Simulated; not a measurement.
# Be3N2 (P6_3/mmc): Rh_Be, q = 0

Wanted: the geometry of Rh_Be at charge 0 in Be3N2 (P6_3/mmc), and the states that it brings. We take a cell of 120 host atoms with 1 Be taken out and 1 Rh put in.

Calculated with an electronic-structure code; plane-wave PAW DFT, PBEsol and r2SCAN; relaxation and single points of a defect supercell.

## 1. Starting point

The cell holds 120 atoms: 71 Be, 48 N and 1 Rh. Its edges and angles: a = 9.829 Å, b = 9.829 Å, c = 9.710 Å, α = 90.0°, β = 90.0°, γ = 120.0°. It derives from Be3N2 (space group P6_3/mmc). Nearest the centre at fractional (0.500, 0.500, 0.750): Rh106 at 0.00 Å, N118 at 1.64 Å, N119 at 1.64 Å, N30 at 1.64 Å, Be94 at 2.34 Å, Be97 at 2.34 Å, Be9 at 2.34 Å, Be6 at 2.34 Å.

Screening for the image-charge correction: ε∞ = (4.54, 4.54, 5.47), ε0 = (11.71, 11.71, 32.82), computed on the host (DFPT, PBEsol).

The cell's shortest repeat is 9.7 Å.

The run is spin-polarised, with the moment locked to 3 μB.

## 2. Relaxation, PBEsol

Random displacements of about 0.05 Å break the site symmetry at the start, so that the relaxation can reach a distorted minimum if there is one. Forces are taken at one point at (¼, ¼, ¼). The moment is locked at 3 μB to get this spin state; other moments, where tried, are runs of their own.

The input, q0_M3.relax/input.yaml:

```yaml
crystal:
  lattice:
    - [8.51188336, 4.91433815, 0.0]
    - [-8.51188336, 4.91433815, 0.0]
    - [0.0, 0.0, 9.71005664]
  atoms:
    - { symbol: Be, position: [0.0, 0.33333333, 0.07824696] }
    - { symbol: Be, position: [0.16666667, 0.16666667, 0.07824696] }
    - { symbol: Be, position: [0.33333333, 0.0, 0.07824696] }
    - { symbol: Be, position: [0.0, 0.16666667, 0.57824696] }
    - { symbol: Be, position: [0.16666667, 0.0, 0.57824696] }
    - { symbol: Be, position: [0.33333333, 0.33333333, 0.57824696] }
    - { symbol: Be, position: [0.0, 0.16666667, 0.92175304] }
    - { symbol: Be, position: [0.16666667, 0.0, 0.92175304] }
    - { symbol: Be, position: [0.33333333, 0.33333333, 0.92175304] }
    - { symbol: Be, position: [0.0, 0.33333333, 0.42175304] }
    - { symbol: Be, position: [0.16666667, 0.16666667, 0.42175304] }
    - { symbol: Be, position: [0.33333333, 0.0, 0.42175304] }
    - { symbol: Be, position: [0.0, 0.0, 0.25] }
    - { symbol: Be, position: [0.16666667, 0.33333333, 0.25] }
    - { symbol: Be, position: [0.33333333, 0.16666667, 0.25] }
    - { symbol: Be, position: [0.0, 0.0, 0.75] }
    - { symbol: Be, position: [0.16666667, 0.33333333, 0.75] }
    - { symbol: Be, position: [0.33333333, 0.16666667, 0.75] }
    - { symbol: "N", position: [0.0, 0.0, 0.0] }
    - { symbol: "N", position: [0.16666667, 0.33333333, 0.0] }
    - { symbol: "N", position: [0.33333333, 0.16666667, 0.0] }
    - { symbol: "N", position: [0.0, 0.0, 0.5] }
    - { symbol: "N", position: [0.16666667, 0.33333333, 0.5] }
    - { symbol: "N", position: [0.33333333, 0.16666667, 0.5] }
    - { symbol: "N", position: [0.0, 0.33333333, 0.25] }
    - { symbol: "N", position: [0.16666667, 0.16666667, 0.25] }
    - { symbol: "N", position: [0.33333333, 0.0, 0.25] }
    - { symbol: "N", position: [0.0, 0.16666667, 0.75] }
    - { symbol: "N", position: [0.16666667, 0.0, 0.75] }
    - { symbol: "N", position: [0.33333333, 0.33333333, 0.75] }
    - { symbol: Be, position: [0.0, 0.83333333, 0.07824696] }
    - { symbol: Be, position: [0.16666667, 0.66666667, 0.07824696] }
    - { symbol: Be, position: [0.33333333, 0.5, 0.07824696] }
    - { symbol: Be, position: [0.0, 0.66666667, 0.57824696] }
    - { symbol: Be, position: [0.16666667, 0.5, 0.57824696] }
    - { symbol: Be, position: [0.33333333, 0.83333333, 0.57824696] }
    - { symbol: Be, position: [0.0, 0.66666667, 0.92175304] }
    - { symbol: Be, position: [0.16666667, 0.5, 0.92175304] }
    - { symbol: Be, position: [0.33333333, 0.83333333, 0.92175304] }
    - { symbol: Be, position: [0.0, 0.83333333, 0.42175304] }
    - { symbol: Be, position: [0.16666667, 0.66666667, 0.42175304] }
    - { symbol: Be, position: [0.33333333, 0.5, 0.42175304] }
    - { symbol: Be, position: [0.0, 0.5, 0.25] }
    - { symbol: Be, position: [0.16666667, 0.83333333, 0.25] }
    - { symbol: Be, position: [0.33333333, 0.66666667, 0.25] }
    - { symbol: Be, position: [0.0, 0.5, 0.75] }
    - { symbol: Be, position: [0.16666667, 0.83333333, 0.75] }
    - { symbol: Be, position: [0.33333333, 0.66666667, 0.75] }
    - { symbol: "N", position: [0.0, 0.5, 0.0] }
    - { symbol: "N", position: [0.16666667, 0.83333333, 0.0] }
    - { symbol: "N", position: [0.33333333, 0.66666667, 0.0] }
    - { symbol: "N", position: [0.0, 0.5, 0.5] }
    - { symbol: "N", position: [0.16666667, 0.83333333, 0.5] }
    - { symbol: "N", position: [0.33333333, 0.66666667, 0.5] }
    - { symbol: "N", position: [0.0, 0.83333333, 0.25] }
    - { symbol: "N", position: [0.16666667, 0.66666667, 0.25] }
    - { symbol: "N", position: [0.33333333, 0.5, 0.25] }
    - { symbol: "N", position: [0.0, 0.66666667, 0.75] }
    - { symbol: "N", position: [0.16666667, 0.5, 0.75] }
    - { symbol: "N", position: [0.33333333, 0.83333333, 0.75] }
    - { symbol: Be, position: [0.5, 0.33333333, 0.07824696] }
    - { symbol: Be, position: [0.66666667, 0.16666667, 0.07824696] }
    - { symbol: Be, position: [0.83333333, 0.0, 0.07824696] }
    - { symbol: Be, position: [0.5, 0.16666667, 0.57824696] }
    - { symbol: Be, position: [0.66666667, 0.0, 0.57824696] }
    - { symbol: Be, position: [0.83333333, 0.33333333, 0.57824696] }
    - { symbol: Be, position: [0.5, 0.16666667, 0.92175304] }
    - { symbol: Be, position: [0.66666667, 0.0, 0.92175304] }
    - { symbol: Be, position: [0.83333333, 0.33333333, 0.92175304] }
    - { symbol: Be, position: [0.5, 0.33333333, 0.42175304] }
    - { symbol: Be, position: [0.66666667, 0.16666667, 0.42175304] }
    - { symbol: Be, position: [0.83333333, 0.0, 0.42175304] }
    - { symbol: Be, position: [0.5, 0.0, 0.25] }
    - { symbol: Be, position: [0.66666667, 0.33333333, 0.25] }
    - { symbol: Be, position: [0.83333333, 0.16666667, 0.25] }
    - { symbol: Be, position: [0.5, 0.0, 0.75] }
    - { symbol: Be, position: [0.66666667, 0.33333333, 0.75] }
    - { symbol: Be, position: [0.83333333, 0.16666667, 0.75] }
    - { symbol: "N", position: [0.5, 0.0, 0.0] }
    - { symbol: "N", position: [0.66666667, 0.33333333, 0.0] }
    - { symbol: "N", position: [0.83333333, 0.16666667, 0.0] }
    - { symbol: "N", position: [0.5, 0.0, 0.5] }
    - { symbol: "N", position: [0.66666667, 0.33333333, 0.5] }
    - { symbol: "N", position: [0.83333333, 0.16666667, 0.5] }
    - { symbol: "N", position: [0.5, 0.33333333, 0.25] }
    - { symbol: "N", position: [0.66666667, 0.16666667, 0.25] }
    - { symbol: "N", position: [0.83333333, 0.0, 0.25] }
    - { symbol: "N", position: [0.5, 0.16666667, 0.75] }
    - { symbol: "N", position: [0.66666667, 0.0, 0.75] }
    - { symbol: "N", position: [0.83333333, 0.33333333, 0.75] }
    - { symbol: Be, position: [0.5, 0.83333333, 0.07824696] }
    - { symbol: Be, position: [0.66666667, 0.66666667, 0.07824696] }
    - { symbol: Be, position: [0.83333333, 0.5, 0.07824696] }
    - { symbol: Be, position: [0.5, 0.66666667, 0.57824696] }
    - { symbol: Be, position: [0.66666667, 0.5, 0.57824696] }
    - { symbol: Be, position: [0.83333333, 0.83333333, 0.57824696] }
    - { symbol: Be, position: [0.5, 0.66666667, 0.92175304] }
    - { symbol: Be, position: [0.66666667, 0.5, 0.92175304] }
    - { symbol: Be, position: [0.83333333, 0.83333333, 0.92175304] }
    - { symbol: Be, position: [0.5, 0.83333333, 0.42175304] }
    - { symbol: Be, position: [0.66666667, 0.66666667, 0.42175304] }
    - { symbol: Be, position: [0.83333333, 0.5, 0.42175304] }
    - { symbol: Be, position: [0.5, 0.5, 0.25] }
    - { symbol: Be, position: [0.66666667, 0.83333333, 0.25] }
    - { symbol: Be, position: [0.83333333, 0.66666667, 0.25] }
    - { symbol: Rh, position: [0.5, 0.5, 0.75], spin: 3.0 }
    - { symbol: Be, position: [0.66666667, 0.83333333, 0.75] }
    - { symbol: Be, position: [0.83333333, 0.66666667, 0.75] }
    - { symbol: "N", position: [0.5, 0.5, 0.0] }
    - { symbol: "N", position: [0.66666667, 0.83333333, 0.0] }
    - { symbol: "N", position: [0.83333333, 0.66666667, 0.0] }
    - { symbol: "N", position: [0.5, 0.5, 0.5] }
    - { symbol: "N", position: [0.66666667, 0.83333333, 0.5] }
    - { symbol: "N", position: [0.83333333, 0.66666667, 0.5] }
    - { symbol: "N", position: [0.5, 0.83333333, 0.25] }
    - { symbol: "N", position: [0.66666667, 0.66666667, 0.25] }
    - { symbol: "N", position: [0.83333333, 0.5, 0.25] }
    - { symbol: "N", position: [0.5, 0.66666667, 0.75] }
    - { symbol: "N", position: [0.66666667, 0.5, 0.75] }
    - { symbol: "N", position: [0.83333333, 0.83333333, 0.75] }
  host:
    repeats: [2, 2, 1]
    atoms:
      - { symbol: Be, position: [0.0, 0.66666667, 0.07824696] }
      - { symbol: Be, position: [0.33333333, 0.33333333, 0.07824696] }
      # ... 28 more atoms of the perfect host
basis:
  ecutwfc: 420
  xc_grid: 2
hamiltonian:
  xc: pbesol
kpoints:
  mp_grid: { grid: [1, 1, 1], shift: [0.25, 0.25, 0.25] }
magnetization:
  spin_polarized: true
  initial_magnetization: 3
  spin_locking: { lock_magnetization: hard }
scf:
  occupations: { method: fixed }
  max_iter: 80
output:
  forces: true
  charged_corrections:
    epsilon: [4.54, 4.54, 5.47]
    static_epsilon: [11.71, 11.71, 32.82]
    defect_position: [0.5, 0.5, 0.75]
relax:
  f_tol: 0.02
  max_steps: 80
  random_displacement: { amplitude: 0.05, seed: 6996 }
checkpoint:
  write: "../q0_M3.relax.run"
  compress: false
  write_wavefunctions: true
  write_every: 100000
```

On the command line:

```bash
dft run input.yaml --threads 8 --pin off --max-ram 22609MiB --backend cpu --events-out ev --progress --plain --runs-dir out
```

Numbers of over 12 decimals in the logs are rounded to 6 here.

What it wrote:

```text
[... repeated set-up lines and file paths are left out, and long positions are rounded to six places ...]
Engine: dft, aarch64-unknown-linux-gnu
Pseudopotentials: kind: paw
Pseudopotential: Be, paw, valence charge 2, recommended cutoff 420 eV (normal), Be.paw
Pseudopotential: N, paw, valence charge 5, recommended cutoff 420 eV (normal), N.paw
Pseudopotential: Rh, paw, valence charge 17, recommended cutoff 420 eV (normal), Rh.paw
Functional definition: PBEsol
  exchange = pbesol_x
  correlation = pbesol_c
Crystal: 120 atoms, lattice volume = 812.349 Å³
Basis set: ecut = 420 eV, 15933 PW (Γ), exchange–correlation on 144×144×144 points (8 copies of the dense FFT grid, shifted against one another)
Bands: 321, of which v1, the nominal top of the filled ones, is band 200 counted from 1 (199 counted from 0)
Symmetry: 1 space group operations
k-points: 1
Non-local potential: Be, projectors of the file, l = 0: 2, l = 1: 2, l = 2: 1
Non-local potential: N, projectors of the file, l = 0: 2, l = 1: 2, l = 2: 1
Non-local potential: Rh, projectors of the file, l = 0: 3, l = 1: 2, l = 2: 2, l = 3: 1
PAW form: soft (Blöchl's): semilocal exchange-correlation on the pseudo side does not see the compensation charge
PAW frozen core: Be, regenerated for the run's functional, and the local potential with it (the file was generated under x = pbe(κ = 0.804, μ = 0.219515), c = pbe(β = 0.066725))
PAW frozen core: N, regenerated for the run's functional, and the local potential with it (the file was generated under x = pbe(κ = 0.804, μ = 0.219515), c = pbe(β = 0.066725))
PAW frozen core: Rh, regenerated for the run's functional, and the local potential with it (the file was generated under x = pbe(κ = 0.804, μ = 0.219515), c = pbe(β = 0.066725))
PAW one-centre angular grid: Be, 110 points (default); XC on 64 Gauss nodes
PAW one-centre angular grid: N, 110 points (default); XC on 64 Gauss nodes
PAW one-centre angular grid: Rh, 590 points (default); XC on 64 Gauss nodes
Initial density: superposition of atomic densities (chi_scale 0.1, normalization cell, long waves kept (reshape's long-wave potential 0.24 eV rms))
Starting moments: Σ|m| = 3 μB on 1 of 120 sites
Initial wavefunctions: pseudopotential atomic-orbital guess
Functional: x = pbesol(κ = 0.804, μ = 0.123457), c = pbesol(β = 0.046)
SCF iter   1: F=—  HF=-31079.766560 eV  |F-HF|=—  |Δ(HF+E_count)|=         —  Δρ=6.19e-2 (↑6.17e-2 ↓6.19e-2)  dr2=1.33e2  dr2_m=1.62e0  M=3.000 μB ∫|m|=3.018 μB  β_m=0.30  ethr=3.10e-3  ⟨swp⟩=5.0  Hψ=2368  notcnv=0  defer=234
preconditioner: auto → Resta (q_TF=auto, 2.423 Å⁻¹)  ε∞=3.5  [insulator: Δε(μ)=1.248 eV  Ē_g=16.304 eV  n_scr=198 (ndim 8)  ℏωp=25.8 eV  f_vac=0.000  ε∞_Penn≈3.5]
spin=Collinear: Resta preconditioning applied to the charge; magnetization (m = ρ↑ − ρ↓) channel mixes plain (no charge-response kernel on spin).
SCF iter   2: F=—  HF=-31048.930624 eV  |F-HF|=—  |Δ(HF+E_count)|=    3.08e1  Δρ=3.38e-2 (↑3.29e-2 ↓3.38e-2)  dr2=3.65e1  dr2_m=1.00e0  M=3.000 μB ∫|m|=3.021 μB  β_m=0.45  ethr=3.10e-3  ⟨swp⟩=2.5  Hψ=1064  notcnv=0  defer=233
SCF iter   3: F=—  HF=-31039.434068 eV  |F-HF|=—  |Δ(HF+E_count)|=    9.50e0  Δρ=1.32e-2 (↑1.32e-2 ↓1.31e-2)  dr2=2.93e0  dr2_m=2.05e-1  M=3.000 μB ∫|m|=3.031 μB  β_m=0.71  ethr=3.10e-3  ⟨swp⟩=2.5  Hψ=817  notcnv=0  defer=236
SCF iter   4: F=—  HF=-31039.111997 eV  |F-HF|=—  |Δ(HF+E_count)|=   3.22e-1  Δρ=3.67e-3 (↑3.03e-3 ↓3.67e-3)  dr2=5.62e-1  dr2_m=4.29e-3  M=3.000 μB ∫|m|=3.053 μB  β_m=0.57  ethr=7.35e-4  ⟨swp⟩=2.5  Hψ=864  notcnv=0  defer=239
SCF iter   5: F=—  HF=-31039.025177 eV  |F-HF|=—  |Δ(HF+E_count)|=   8.68e-2  Δρ=8.98e-4 (↑8.98e-4 ↓8.78e-4)  dr2=1.98e-2  dr2_m=1.19e-4  M=3.000 μB ∫|m|=3.047 μB  β_m=0.73  ethr=1.41e-4  ⟨swp⟩=3.5  Hψ=824  notcnv=0  defer=239
SCF iter   6: F=—  HF=-31039.029634 eV  |F-HF|=—  |Δ(HF+E_count)|=   4.46e-3  Δρ=3.13e-4 (↑3.11e-4 ↓3.13e-4)  dr2=2.37e-3  dr2_m=3.19e-5  M=3.000 μB ∫|m|=3.049 μB  β_m=0.86  ethr=4.96e-6  ⟨swp⟩=2.0  Hψ=1061  notcnv=0  defer=239
SCF iter   7: F=—  HF=-31039.030414 eV  |F-HF|=—  |Δ(HF+E_count)|=   7.80e-4  Δρ=1.81e-4 (↑1.74e-4 ↓1.81e-4)  dr2=8.81e-4  dr2_m=3.34e-6  M=3.000 μB ∫|m|=3.050 μB  β_m=0.71  ethr=5.94e-7  ⟨swp⟩=2.0  Hψ=807  notcnv=0  defer=239
SCF iter   8: F=—  HF=-31039.030216 eV  |F-HF|=—  |Δ(HF+E_count)|=   1.98e-4  Δρ=2.50e-5 (↑2.50e-5 ↓2.32e-5)  dr2=1.43e-5  dr2_m=2.02e-7  M=3.000 μB ∫|m|=3.050 μB  β_m=0.82  ethr=2.21e-7  ⟨swp⟩=2.0  Hψ=805  notcnv=0  defer=239
SCF iter   9: F=-31039.030219 eV  HF=-31039.030219 eV  |F-HF|=6.00e-7  |Δ(HF+E_count)|=   3.57e-6  Δρ=6.21e-6 (↑6.21e-6 ↓6.15e-6)  dr2=1.13e-6  dr2_m=1.09e-8  M=3.000 μB ∫|m|=3.050 μB  ethr=2.51e-9  ⟨swp⟩=3.0  Hψ=1448  notcnv=0
SCF 1 converged in 9 iterations: F = -31039.030219 eV  dr2 = 1.13e-6
  greatest PAW one-centre occupation: 1.001 electrons in one spin orbital (limit 2), on the Rh atom at site 105 (counted from 0), in its partial waves of l = 1
relax step   1: F+E_penalty+E_count = -31039.03021875 eV  Δ(F+E_penalty+E_count) = +0.000e0 eV  max|allowed force component| = 1.407e1 eV/Å  Δτ_max = 0.0000 Å  (9 SCF iters, dr2 threshold 1.00e-5 eV, accepted)
[... the SCF cycles and remarks between the steps are left out from here to the last step ...]
relax step   2: F+E_penalty+E_count = -31045.37484179 eV  Δ(F+E_penalty+E_count) = -6.345e0 eV  max|allowed force component| = 4.601e0 eV/Å  Δτ_max = 0.1679 Å  (5 SCF iters, dr2 threshold 1.00e-4 eV, accepted)
relax step   3: F+E_penalty+E_count = -31047.12649804 eV  Δ(F+E_penalty+E_count) = -1.752e0 eV  max|allowed force component| = 1.216e-1 eV/Å  Δτ_max = 0.1571 Å  (7 SCF iters, dr2 threshold 1.00e-4 eV, accepted)
relax step   4: F+E_penalty+E_count = -31047.13636168 eV  Δ(F+E_penalty+E_count) = -9.864e-3 eV  max|allowed force component| = 6.197e-2 eV/Å  Δτ_max = 0.0302 Å  (7 SCF iters, dr2 threshold 9.25e-7 eV, accepted)
relax step   5: F+E_penalty+E_count = -31047.13854346 eV  Δ(F+E_penalty+E_count) = -2.182e-3 eV  max|allowed force component| = 2.033e-2 eV/Å  Δτ_max = 0.0074 Å  (6 SCF iters, accepted)
SCF iter   1: F=—  HF=-31047.138844 eV  |F-HF|=—  |Δ(HF+E_count)|=         —  Δρ=6.04e-5 (↑5.53e-5 ↓6.04e-5)  dr2=1.20e-4  dr2_m=1.77e-6  M=3.000 μB ∫|m|=3.065 μB  β_m=0.30  ethr=1.27e-7  ⟨swp⟩=4.0  Hψ=1185  notcnv=0  defer=239
SCF iter   2: F=—  HF=-31047.138831 eV  |F-HF|=—  |Δ(HF+E_count)|=   1.27e-5  Δρ=3.88e-5 (↑3.58e-5 ↓3.88e-5)  dr2=4.76e-5  dr2_m=8.75e-7  M=3.000 μB ∫|m|=3.065 μB  β_m=0.54  ethr=3.02e-8  ⟨swp⟩=1.0  Hψ=658  notcnv=0  defer=228
SCF iter   3: F=—  HF=-31047.138724 eV  |F-HF|=—  |Δ(HF+E_count)|=   1.08e-4  Δρ=1.11e-5 (↑8.99e-6 ↓1.11e-5)  dr2=3.31e-6  dr2_m=7.48e-8  M=3.000 μB ∫|m|=3.065 μB  β_m=0.53  ethr=1.19e-8  ⟨swp⟩=2.0  Hψ=709  notcnv=0  defer=228
SCF iter   4: F=—  HF=-31047.138723 eV  |F-HF|=—  |Δ(HF+E_count)|=   5.71e-7  Δρ=4.56e-6 (↑3.51e-6 ↓4.56e-6)  dr2=5.24e-7  dr2_m=1.22e-8  M=3.000 μB ∫|m|=3.065 μB  β_m=0.52  ethr=8.29e-10  ⟨swp⟩=2.0  Hψ=811  notcnv=0  defer=228
SCF iter   5: F=-31047.138723 eV  HF=-31047.138723 eV  |F-HF|=1.98e-8  |Δ(HF+E_count)|=   7.80e-8  Δρ=1.50e-6 (↑1.50e-6 ↓1.47e-6)  dr2=5.52e-8  dr2_m=9.76e-10  M=3.000 μB ∫|m|=3.065 μB  ethr=2.51e-11  ⟨swp⟩=4.0  Hψ=1453  notcnv=0
SCF 6 converged in 5 iterations: F = -31047.138723 eV  dr2 = 5.52e-8
relax step   6: F+E_penalty+E_count = -31047.13872290 eV  Δ(F+E_penalty+E_count) = -1.794e-4 eV  max|allowed force component| = 6.839e-3 eV/Å  Δτ_max = 0.0012 Å  (5 SCF iters, accepted)
NSCF: frozen V_eff on 1 k-points
the band table was solved once a step of the walk had ended and its energy, with any forces and stress, was formed, with the checks that follow a solve (3360 applications of the Hamiltonian). They found nothing against the state; [...]
SCF converged after 5 iterations
Magnetization: 3.0000 μB (201.0000 up, 198.0000 down)
Absolute magnetization: 3.0668 μB (∫|ρ↑−ρ↓|, with the PAW one-centre terms)
Spin contamination: 0.0045 ħ² per cell (⟨S²⟩ above its minimum at these occupations)
Per-site moments (μB) at R_I (Å): [(-5.50649019832504e-5, 0.685548), (1.7572827513971847e-5, 0.683705), (-5.143795041556673e-5, 0.685516), [... 117 left out ...]
Free energy (F): -31047.138723 eV
Harris-Foulkes:  -31047.138723 eV  (|F-HF|=1.98e-8)
Internal energy: -31047.138723 eV  (E = F + TS)
E sigma→0 (E₀):  -31047.138723 eV
Fermi energy:    9.875744 (↑ 9.875744, ↓ 8.723648) eV
--- Per-component energies (eV) ---
  E_band       = 484.687999
  E_kinetic    = 8547.060555
  E_local      = -12885.537351  (includes V_loc(G=0)·N_el)
  E_nonlocal   = 2881.417985
  E_hartree    = 4378.666282
  E_xc         = -4542.711931
  E_vxc        = -5498.707545  (∫ρ·V_xc dr)
  E_paw        = -13491.531808  (= ΣΔE_a)
  E_vpaw       = -1316.882402  (= ΣTr[D̂ρ^β])
  E_aug_tail   = 0.005518  (compensation charges beyond the density's cutoff)
  E_ewald      = -15936.809640
  E_core_change = 2.301668  (= ΣΔE_core)
  E_smearing   = -0.000000  (= −TS)
  E_closure    = -0.000000  (closes the sum)
  Σ components = -31047.138723   (vs F -31047.138723, Δ=0.00e0)
--- Forces (eV/Å), atoms counted from 1 ---
  atom   1  Be    -0.00040244     0.00003126     0.00284668
  atom   2  Be    -0.00139311     0.00169935     0.00025574
  [... 3 atoms left out ...]
  atom   6  Be     0.00012489     0.00523775     0.00239850
  [... 2 atoms left out ...]
  atom   9  Be     0.00019648     0.00309271    -0.00272770
  [... 20 atoms left out ...]
  atom  30  N     -0.00124109    -0.00332239    -0.00109873
  [... 63 atoms left out ...]
  atom  94  Be    -0.00106995    -0.00195041     0.00174558
  atom  95  Be    -0.00149594    -0.00241636     0.00310972
  [... 1 atom left out ...]
  atom  97  Be     0.00377120    -0.00163474    -0.00161108
  atom  98  Be    -0.00077936     0.00075630    -0.00225273
  [... 7 atoms left out ...]
  atom 106  Rh     0.00245948     0.00060110     0.00500444
  [... 11 atoms left out ...]
  atom 118  N     -0.00212867    -0.00032086    -0.00563214
  atom 119  N      0.00239201    -0.00055408    -0.00023849
  [... 1 atom left out ...]
  max |Σ_I F_I| component: 6.64e-5 eV/Å
--- Band table (eV) ---
  k-point 0 ↑: bands = ["-69.4457", "-37.6633", "-37.6627", "-37.1271", [... 313 left out ...] "19.8316", "19.8916", "19.8977", "19.9655"]
  k-point 0 ↓: bands = ["-68.2514", "-36.3145", "-36.3125", "-36.1644", [... 313 left out ...] "19.8683", "19.9073", "19.9131", "19.9896"]
--- Relaxed structure (6 steps of the walk, 6 accepted, 0 SCFs on fresh bases) ---
  F+E_penalty+E_count = -31047.13872290 eV   max|allowed force component| = 6.839e-3 eV/Å
  atoms:
    - { symbol: Be, position: [0.001592, 0.332866, 0.079215] }
    - { symbol: Be, position: [0.164930, 0.164734, 0.079708] }
    [... 3 atoms left out ...]
    - { symbol: Be, position: [0.322678, 0.322556, 0.579839] }
    [... 2 atoms left out ...]
    - { symbol: Be, position: [0.323024, 0.321943, 0.920936] }
    [... 20 atoms left out ...]
    - { symbol: N, position: [0.299765, 0.299151, 0.750378] }
    [... 63 atoms left out ...]
    - { symbol: Be, position: [0.500704, 0.677184, 0.580003] }
    - { symbol: Be, position: [0.677538, 0.499082, 0.579937] }
    [... 1 atom left out ...]
    - { symbol: Be, position: [0.499707, 0.677345, 0.920944] }
    - { symbol: Be, position: [0.678050, 0.500096, 0.920919] }
    [... 7 atoms left out ...]
    - { symbol: Rh, position: [0.500604, 0.500064, 0.750720] }
    [... 11 atoms left out ...]
    - { symbol: N, position: [0.500076, 0.700561, 0.750607] }
    - { symbol: N, position: [0.701093, 0.499486, 0.750439] }
    [... 1 atom left out ...]
```

It took 95 s on 8 threads of Arm Neoverse V2, shared host; peak memory 3.1 GiB.

[end of part 1 of 2]

[Logs are printed without paths, hosts, clocks, repeated set-up lines and the standing remarks that a program may print on its own settings, such as how far it seeks lower states.]

[Hosts, paths, dates, database ids (printed as entryN), source tags and the programs' standing remarks are cut or masked in the printed files.]

[A defect's name tells the site on which it was built; relaxed atoms can leave that site.]

[For some hosts the program warned that the k-mesh of the response run may be too coarse for force constants and the static dielectric constant; such warnings are not shown here.]
